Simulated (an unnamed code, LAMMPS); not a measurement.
# Which site? a vacancy of O in amorphous 92HfO2-8Al2O3 (mol %) (76 atoms): runs compared

Aim: make a vacancy of O at several sites of amorphous 92HfO2-8Al2O3 (mol %) (76 atoms), relax each, and compare their energies.

Computed with the unnamed code: Kohn-Sham DFT, PBE, PAW (set soft_2), plane waves.

### Step 1. The cell as built

The cell holds 76 atoms: 22 Hf, 4 Al and 50 O. Its edges and angles: a = 10.052 Å, b = 10.052 Å, c = 10.052 Å, α = 90.0°, β = 90.0°, γ = 90.0°. 76 atoms (22 Zr, 4 Al, 50 O) placed at random at 4.77 g/cm³, melted at 5000 K for 10 ps at fixed volume with the Morse and Coulomb pair potential with partial charges (Pedone, Malavasi, Menziani, Cormack and Segre, J. Phys. Chem. B 110, 11780 (2006)). Quenched from 5000 K to 300 K at 50 K/ps and fixed volume, held 5 ps, then minimised at fixed cell. Then Zr was replaced by Hf (the potential has no terms for the new elements, so the cell is a start for a DFT relaxation).

Limits known from the start: The quench rate of 50 K/ps far exceeds what a furnace or splat quench reaches, so expect more defects and frozen-in strain than in a real sample. The network of bonds at the start is that of the classical potential that made the cell, and needn't be the one that DFT or experiment would give. Only the Γ point is sampled, in a cell whose shortest periodic width is 10 Å. Spin–orbit coupling is left out, which matters for the levels of the heavy elements.

### Step 2. The reference run

The reference is a single point at the end of the relaxation.

Every defect cell starts from the geometry of this run and is relaxed in the fixed cell.

Its input, with most atom lines left out:

```yaml
crystal:
  lattice:
    - [10.0519, 0.0, 0.0]
    - [0.0, 10.0519, 0.0]
    - [0.0, 0.0, 10.0519]
  atoms:
    - { symbol: Hf, position: [0.72694, 0.7762, 0.31898] }
    - { symbol: Hf, position: [0.66284, 0.49246, 0.51671] }
    - { symbol: Hf, position: [0.17672, 0.75021, 0.83981] }
    - { symbol: Hf, position: [0.98466, 0.26626, 0.49948] }
    - { symbol: Hf, position: [0.67278, 0.07954, 0.48386] }
    - { symbol: Hf, position: [0.83903, 0.16809, 0.82482] }
    - { symbol: Hf, position: [0.053, 0.61337, 0.3989] }
    [... atom lines 8 to 76 left out ...]
kpoints:
  mp_grid: { grid: [1, 1, 1] }
hamiltonian:
  xc: pbe
scf:
  occupations: { method: fermi_dirac, width: 0.025 }
output:
  forces: true
  stress: true
  populations: true
  dos:
    method: { smearing: { sigma: 0.08 } }
    de: 0.1
    projected: { site_lists: { Al: [Al], Hf: [Hf], O: [O] } }
  eigenvalues: true
  write_density: true
  write_potential: true
  volumetric_format: npy
```

* free energy per atom: -4954.1216 eV/atom
* r.m.s. force component: 0.00541 eV/Å
* pressure: -4.028 GPa

Filled and empty levels are parted by 4.05 eV (at Γ alone); a semilocal functional tends to put such gaps too low. In a disordered cell it changes from sample to sample, and tail or defect levels can set it.

### Step 3. The runs

Each row is one run, on 4 threads of AMD EPYC (Zen 3), shared host. The free energy is the program's total, comparable only between runs with the same functional, potentials and atoms.

| run | atoms | outcome | ionic steps, all passes | free energy (eV) | time | host memory (GiB) |
| --- | --- | --- | --- | --- | --- | --- |
| Single point at the start | 76 | converged | - | -376511.099 | 86 s | 1.7 |
| Relaxation | 76 | converged | 12 | -376513.243 | 11 min | 1.7 |
| Single point at the relaxed geometry | 76 | converged | - | -376513.243 | 1.8 min | 1.7 |
| Vacancy of O, site O29 | 75 | converged | 11 | -375942.223 | 13 min | 1.7 |
| Vacancy of O, site O30 | 75 | converged | 14 | -375942.238 | 16 min | 1.7 |
| Vacancy of O, site O45 | 75 | converged | 7 | -375942.167 | 10 min | 1.7 |
| Vacancy of O, site O51 | 75 | converged | 10 | -375942.080 | 14 min | 1.7 |
| Vacancy of O, site O59 | 75 | converged | 10 | -375941.781 | 13 min | 1.8 |
| Vacancy of O, site O48 | 75 | converged | 11 | -375942.347 | 8.5 min | 1.8 |
| Vacancy of O, site O70 | 75 | converged | 10 | -375942.635 | 8 min | 1.8 |
| Vacancy of O, site O72 | 75 | converged | 9 | -375942.228 | 9.5 min | 1.8 |
| Vacancy of O, site O75 | 75 | converged | 8 | -375942.086 | 9.3 min | 1.7 |

The surroundings of site O70, the cheapest one, after relaxation: 10 atoms, nearest first, with positions taken from that point. Atoms keep their numbers of the cell before the removal, where the removed atom was number 70.

| atom | x | y | z | distance (Å) | bonds |
| --- | --- | --- | --- | --- | --- |
| Al24 | -0.76 | -1.40 | 0.26 | 1.62 | 3 |
| Hf11 | 1.51 | 0.03 | 1.52 | 2.14 | 5 |
| Hf22 | 1.10 | -0.83 | -1.80 | 2.27 | 6 |
| O48 | -0.91 | -0.29 | -2.19 | 2.39 | 3 |
| Hf14 | -0.99 | 1.73 | -1.33 | 2.40 | 5 |
| O51 | 0.15 | -1.62 | 1.88 | 2.49 | 3 |
| O29 | -2.15 | 1.34 | 0.19 | 2.54 | 2 |
| O71 | 2.51 | -0.48 | -0.24 | 2.56 | 3 |
| O53 | 1.00 | 1.34 | -2.10 | 2.68 | 3 |
| O72 | 0.24 | -2.58 | -0.76 | 2.70 | 3 |

The column of bonds counts only the pairs O-Hf within 2.82 Å, O-Al within 2.38 Å; other neighbours, such as metal atoms beside each other in a compound, aren't counted, and periodic images can show an atom twice.

### Step 4. The sites compared

All these cells hold the same atoms, so their energies can be compared with no chemical potential.

| site | neighbours | mean distance (Å) | atoms within 6 Å | energy over the best site (eV) | before relaxation (eV) | gain on relaxing (eV) |
| --- | --- | --- | --- | --- | --- | --- |
| O70 | Hf3Al | 2.14 | 74 | 0.00 | 0.00 | 0.20 |
| O48 | Hf3 | 2.12 | 67 | 0.29 | 0.32 | 0.24 |
| O30 | Hf4 | 2.29 | 73 | 0.40 | 0.39 | 0.20 |
| O72 | Hf2Al | 2.05 | 67 | 0.41 | 0.44 | 0.24 |
| O29 | Hf2 | 1.93 | 68 | 0.41 | 0.46 | 0.25 |
| O45 | Hf3 | 2.16 | 67 | 0.47 | 0.39 | 0.13 |
| O75 | Hf3 | 2.14 | 67 | 0.55 | 0.52 | 0.18 |
| O51 | Hf2Al | 2.04 | 71 | 0.56 | 0.55 | 0.19 |
| O59 | Hf3 | 2.15 | 70 | 0.85 | 0.81 | 0.16 |

Neighbours are those of the relaxed host within 2.82 Å (O-Hf), 2.38 Å (O-Al); other pairs aren't counted.

### Step 5. Findings

The cheapest site is O70 (4 neighbours, Hf3Al); the dearest, O59 (3 neighbours, Hf3), costs 0.85 eV more. By coordination the energies over the best site are 0.41 eV with 2 neighbours, 0.29 to 0.85 eV with 3 neighbours and 0.00 to 0.40 eV with 4 neighbours. Relaxation gains 0.13 to 0.25 eV and leaves the best site the same.

Caveats: Defects are neutral and interact with their images. The defect cells ran without spin polarisation, so cut bonds can't carry moments. In a disordered cell the relaxation can also rearrange atoms far from the site. Only 9 of the 50 O sites were tried; unless symmetry makes the others alike to these, a cheaper one may exist. The pressure of -4.0 GPa shows the cell to be stretched for this functional.

The DFT runs together took 1.9 h of wall time.

[Logs are printed without paths, hosts, clocks, repeated set-up lines and the standing remarks that a program may print on its own settings, such as how far it seeks lower states.]

[Hosts, paths, dates, database ids (printed as entryN), source tags and the programs' standing remarks are cut or masked in the printed files.]
